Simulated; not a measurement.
# Starting-point dependence of the GW gap of CsPbI2Br (P4/mmm), part 2 of 2

How much of the starting functional survives in the G0W0 gap of CsPbI2Br (P4/mmm)?

G0W0 on several functionals, plane waves, PAW. Known limits of the many-body steps: not at the basis limit; no spin-orbit coupling.

So far. Step 2 (G0W0 on PBEsol): The gap on the mesh goes from 1.39 eV to 2.40 eV, a correction of +1.01 eV. Between the two edge states, bare exchange in place of the xc potential would open the gap by 4.80 eV, and correlation takes back 3.79 eV.

In doubt: masses and optical values from hybrid runs of this build are listed as unsure (step 4), which bears on the screening that GW takes from such a start.

### 3. G0W0 on PBE

The same correction from a different start measures what one shot leaves open.

This step: G0W0 on PBE, plane waves, PAW; PAW set soft_1.

Input file input.yaml:

```yaml
crystal:
  lattice:
    - [6.375296, 0.0, 0.0]
    - [0.0, 6.375296, 0.0]
    - [0.0, 0.0, 5.96222]
  atoms:
    - { symbol: Cs, position: [0.5, 0.5, 0.5] }
    - { symbol: Pb, position: [0.0, 0.0, 0.0] }
    - { symbol: I, position: [0.0, 0.5, 0.0] }
    - { symbol: I, position: [0.5, 0.0, 0.0] }
    - { symbol: Br, position: [0.0, 0.0, 0.5] }
kpoints:
  mp_grid: { grid: [4, 4, 4] }
hamiltonian:
  xc: pbe
  pseudopotentials: { kind: paw, paw: { folder: soft_1 } }
scf:
  occupations: { method: fixed }
gw:
  n_empty_bands: 1010
  ecut_chi: 150.0
  qp_bands: [v2, c2]
  qp_kpoints: band_edges
  screening: { model: contour_deformation }
```

Command:

```bash
$ dft run input.yaml --threads 2 --pin off --max-ram 92160MiB --backend cuda --events-out ev --progress --plain --runs-dir out --devices 1 --max-vram 13GiB
```

Numbers of over 12 decimals in the logs are rounded to 6 here.

Log:

```text
GPUs: using 1 of 1 available (devices: 1).
[...]
GPU FFT provider: cuFFT
GPU libraries: cuBLAS 13.8.2, cuFFT 12.4.0, cuSOLVER 12.3.4
Crystal: 5 atoms, lattice volume = 242.331 Å³
Basis set: ecut = 420 eV, 4695 PW (Γ)
Bands: 39, of which v1, the nominal top of the filled ones, is band 32 counted from 1 (31 counted from 0)
Symmetry: 16 space group operations
[...]
k-points: 18 of 64
[...]
GPU buffer pool allocated for 81000 grid points (all kernels)
[...]
SCF iter   1: F=—  HF=-35395.667878 eV  |F-HF|=—  |Δ(HF+E_count)|=         —  Δρ=1.89e-2  dr2=2.42e0  ethr=3.10e-3  ⟨swp⟩=5.5  Hψ=2572  notcnv=0  defer=73
[...]
SCF iter   8: F=-35394.494324 eV  HF=-35394.494323 eV  |F-HF|=7.03e-8  |Δ(HF+E_count)|=   1.52e-6  Δρ=4.81e-6  dr2=6.59e-8  ethr=1.56e-10  ⟨swp⟩=13.9  Hψ=4188  notcnv=0
SCF 1 converged in 8 iterations: F = -35394.494324 eV  dr2 = 6.59e-8
[...]
NSCF: frozen V_eff on 18 k-points
[...]
G₀W₀ screening: q 1/18
[... further progress lines ...]
SCF converged after 8 iterations
Free energy (F): -35394.494324 eV
[...]
Internal energy: -35394.494324 eV  (E = F + TS)
E sigma→0 (E₀):  -35394.494324 eV
Fermi energy:    3.690427 eV
[...]
--- Band table (eV; the first three rows and the last of 18) ---
  k-point 0: bands = [... 28 lower, 2.3743, 2.3880, 2.4144, 2.4144, 6.8355, 7.7222, 8.1266, 8.3196, ... 3 higher]
  k-point 1: bands = [... 28 lower, 2.2603, 2.2860, 2.3719, 2.3719, 7.4548, 7.8590, 8.1637, 8.5445, ... 3 higher]
  k-point 2: bands = [... 28 lower, 2.1912, 2.3319, 2.3319, 2.5231, 6.2434, 8.5647, 8.5772, 8.8794, ... 3 higher]
  k-point 17: bands = [... 28 lower, 2.6859, 2.6859, 2.8301, 3.6904, 5.1606, 5.1606, 5.3401, 7.8631, ... 3 higher]
[...]
0    31      2.4144   -17.1440     2.0338   -13.9987  0.7369     1.2553     1.3029  root
     0    32      2.4144   -17.1440     2.0338   -13.9987  0.7369     1.2553     1.3029  root
     0    33      6.8355    -3.5747    -3.2363    -6.9382  0.8128     6.9630     6.9627  root
     0    34      7.7222    -3.2001    -3.2164    -6.6509  0.8096     7.9578     7.9566  root
     8    31      2.6603   -18.2172     2.2422   -14.8291  0.7354     1.4646     1.5144  root
     8    32      3.1932   -17.9397     0.9729   -16.1116  0.7567     2.3185     2.3380  root
     8    33      5.5786    -8.6948    -3.2998   -12.1726  0.7733     5.7572     5.7566  root
     8    34      5.8372    -8.5765    -3.4210   -12.2127  0.7729     6.0535     6.0525  root
[...]
17    31      2.8301   -17.3351     1.8977   -14.3177  0.7433     1.6653     1.7105  root
    17    32      3.6904   -17.6692     0.5563   -16.3098  0.7649     2.8720     2.8873  root
    17    33      5.1606    -8.2088    -3.2247   -11.5958  0.7791     5.3234     5.3228  root
    17    34      5.1606    -8.2088    -3.2247   -11.5958  0.7791     5.3234     5.3228  root
```

Run time: 2.8 min. Hardware: 1 × NVIDIA H100 80GB HBM3 (shared by 6 runs) with 2 threads of AMD EPYC 7R13 (Zen 3), shared host; peak memory 6 GiB; 4.9 min of CPU time.

This step gave:

```
bands summed                                 : 1042
RPA ε∞ on this mesh (eigenvalues)            : 5.172, 6.853, 6.853
plane waves in the screening matrix          : 995
q-points in the mesh                         : 64
G0W0 gap on the mesh                         : 2.436 eV
k of the valence top                         : -0.5, -0.5, -0.5
k of the conduction bottom                   : -0.5, -0.5, -0.5
starting gap on the mesh                     : 1.470 eV
Z at the valence top                         : 0.7649
Z at the conduction bottom                   : 0.7791
least direct G0W0 gap on the computed points : 2.436 eV
```

Against the run with 4×4×4 mesh, 1010 empty bands, screening to 150 eV, PAW set soft_1 files on PBEsol, the gap moves by +0.04 eV, while the start moved by +0.08 eV.

### 4. G0W0 on HSE06

This step: G0W0 on HSE06, plane waves, PAW; PAW set soft_1.

input.yaml, as its differences from that of step 3:

```diff
@@ -14,3 +14,3 @@
 hamiltonian:
-  xc: pbe
+  xc: hse06
   pseudopotentials: { kind: paw, paw: { folder: soft_1 } }
```

Log:

```text
GPUs: using 1 of 1 available (devices: 1).
[...]
davidson cushion auto → on  (no smearing: the cushion is to keep the highest requested band from converging to the state above it; pin scf.eigensolver.cushion to override)
[...]
GPU FFT provider: cuFFT
GPU libraries: cuBLAS 13.8.2, cuFFT 12.4.0, cuSOLVER 12.3.4
Crystal: 5 atoms, lattice volume = 242.331 Å³
Basis set: ecut = 420 eV, 4695 PW (Γ)
[...]
8    33      5.7453    -8.4053    -3.2087   -11.7738  0.8015     5.9055     5.9052  root
     8    34      6.0433    -8.2798    -3.3159   -11.7739  0.8010     6.2221     6.2216  root
[...]
17    31      2.1397   -17.3462     1.5924   -15.0078  0.7763     1.3818     1.3938  root
    17    32      3.3112   -17.6969     0.3985   -16.6850  0.7955     2.6920     2.6978  root
    17    33      5.3133    -7.9749    -3.1372   -11.2614  0.8062     5.4629     5.4626  root
    17    34      5.3133    -7.9749    -3.1372   -11.2614  0.8062     5.4629     5.4626  root
[key lines of the parts left out:]
Free energy (F): -35414.374523 eV
Fermi energy:    3.311151 eV
```

It took 4.8 min on 1 × NVIDIA H100 80GB HBM3 (shared by 6 runs) with 2 threads; peak memory 6.5 GiB.

Numbers from this step:

```yaml
bands_summed: 1042
rpa_eps_infinity_on_this_mesh_eigenvalues: 3.986, 5.061, 5.061
plane_waves_in_the_screening_matrix: 995
g0w0_gap_on_the_mesh: 2.765 eV
k_of_the_valence_top: -0.5, -0.5, -0.5
k_of_the_conduction_bottom: -0.5, -0.5, -0.5
starting_gap_on_the_mesh: 2.002 eV
least_direct_g0w0_gap_on_the_computed_points: 2.765 eV
```

Against the run with 4×4×4 mesh, 1010 empty bands, screening to 150 eV, PAW set soft_1 files on PBE, the gap moves by +0.33 eV, while the start moved by +0.53 eV.

### 5. The starts together

All on the 4×4×4 mesh with 1010 empty bands and screening to 150 eV. Times are wall times on 1 × NVIDIA H100 80GB HBM3 (shared by 6 runs) with 2 threads of AMD EPYC 7R13 (Zen 3), shared host, good to a factor of about two.

| start | starting gap (eV) | shift (eV) | G0W0 gap (eV) | RPA ε∞ (harmonic mean) | Z (valence, conduction) | time |
| --- | --- | --- | --- | --- | --- | --- |
| PBEsol | 1.39 | +1.01 | 2.40 | 6.55 | 0.76, 0.78 | 1.8 min |
| PBE | 1.47 | +0.97 | 2.44 | 6.18 | 0.76, 0.78 | 2.8 min |
| HSE06 | 2.00 | +0.76 | 2.76 | 4.64 | 0.80, 0.81 | 4.8 min |

The parts of the quasiparticle energy at the two band edges (eV; QP = start + Σx + Σc − Vxc):

| run | edge | start | Σx | Σc | Vxc | Z | QP |
| --- | --- | --- | --- | --- | --- | --- | --- |
| PBEsol | valence top | 3.57 | -17.65 | 0.53 | -16.41 | 0.76 | 2.86 |
| PBEsol | conduction bottom | 4.96 | -8.22 | -3.26 | -11.78 | 0.78 | 5.26 |
| PBE | valence top | 3.69 | -17.67 | 0.56 | -16.31 | 0.76 | 2.89 |
| PBE | conduction bottom | 5.16 | -8.21 | -3.22 | -11.60 | 0.78 | 5.32 |
| HSE06 | valence top | 3.31 | -17.70 | 0.40 | -16.68 | 0.80 | 2.70 |
| HSE06 | conduction bottom | 5.31 | -7.97 | -3.14 | -11.26 | 0.81 | 5.46 |

For a hybrid start, Vxc holds its share of exact exchange.

### 6. Summary of results

```
G0W0@PBEsol  : 2.40 eV (start 1.39 eV)
G0W0@PBE     : 2.44 eV (start 1.47 eV)
G0W0@HSE06   : 2.76 eV (start 2.00 eV)
known limits : not at the basis limit; no spin-orbit coupling
```

What this shows: The starting gaps span 0.61 eV and the G0W0 gaps 0.36 eV. Between PBEsol and HSE06, 0.36 eV of the 0.61 eV survives, 60 %. HSE06 screens less than PBEsol (ε∞ 4.64 against 6.55). Of the 0.36 eV by which its G0W0 gap is higher, the correlation part gives +0.25 eV, and exchange with the one-particle terms, which follow the orbitals, +0.11 eV. The smallest correction, +0.76 eV, is on HSE06, the start nearest to reproducing itself. Bands and cutoff are finite, so the gap is not at the basis limit. The miss can reach some tenths of an eV and take either sign; the mesh is an error of its own. Where an edge is built on 6p states of lead, bismuth or thallium, scalar-relativistic gaps usually stand too wide, by a few tenths to over one eV. The many-body steps are scalar-relativistic: spin-orbit coupling is not in them.

[Paths, hosts, dates, memory and timing lines, banners, echoed tables and standing remarks are left out of the program output.]

[Logs are printed without paths, hosts, clocks, repeated set-up lines and the standing remarks that a program may print on its own settings, such as how far it seeks lower states.]

[Runs of the session that timed out or met a known fault of the program may be left out.]

[Cells called generated may have been cut or substituted from an entry of the Crystallography Open Database or the Materials Project.]

[Hosts, paths, dates, database ids (printed as entryN), source tags and the programs' standing remarks are cut or masked in the printed files.]
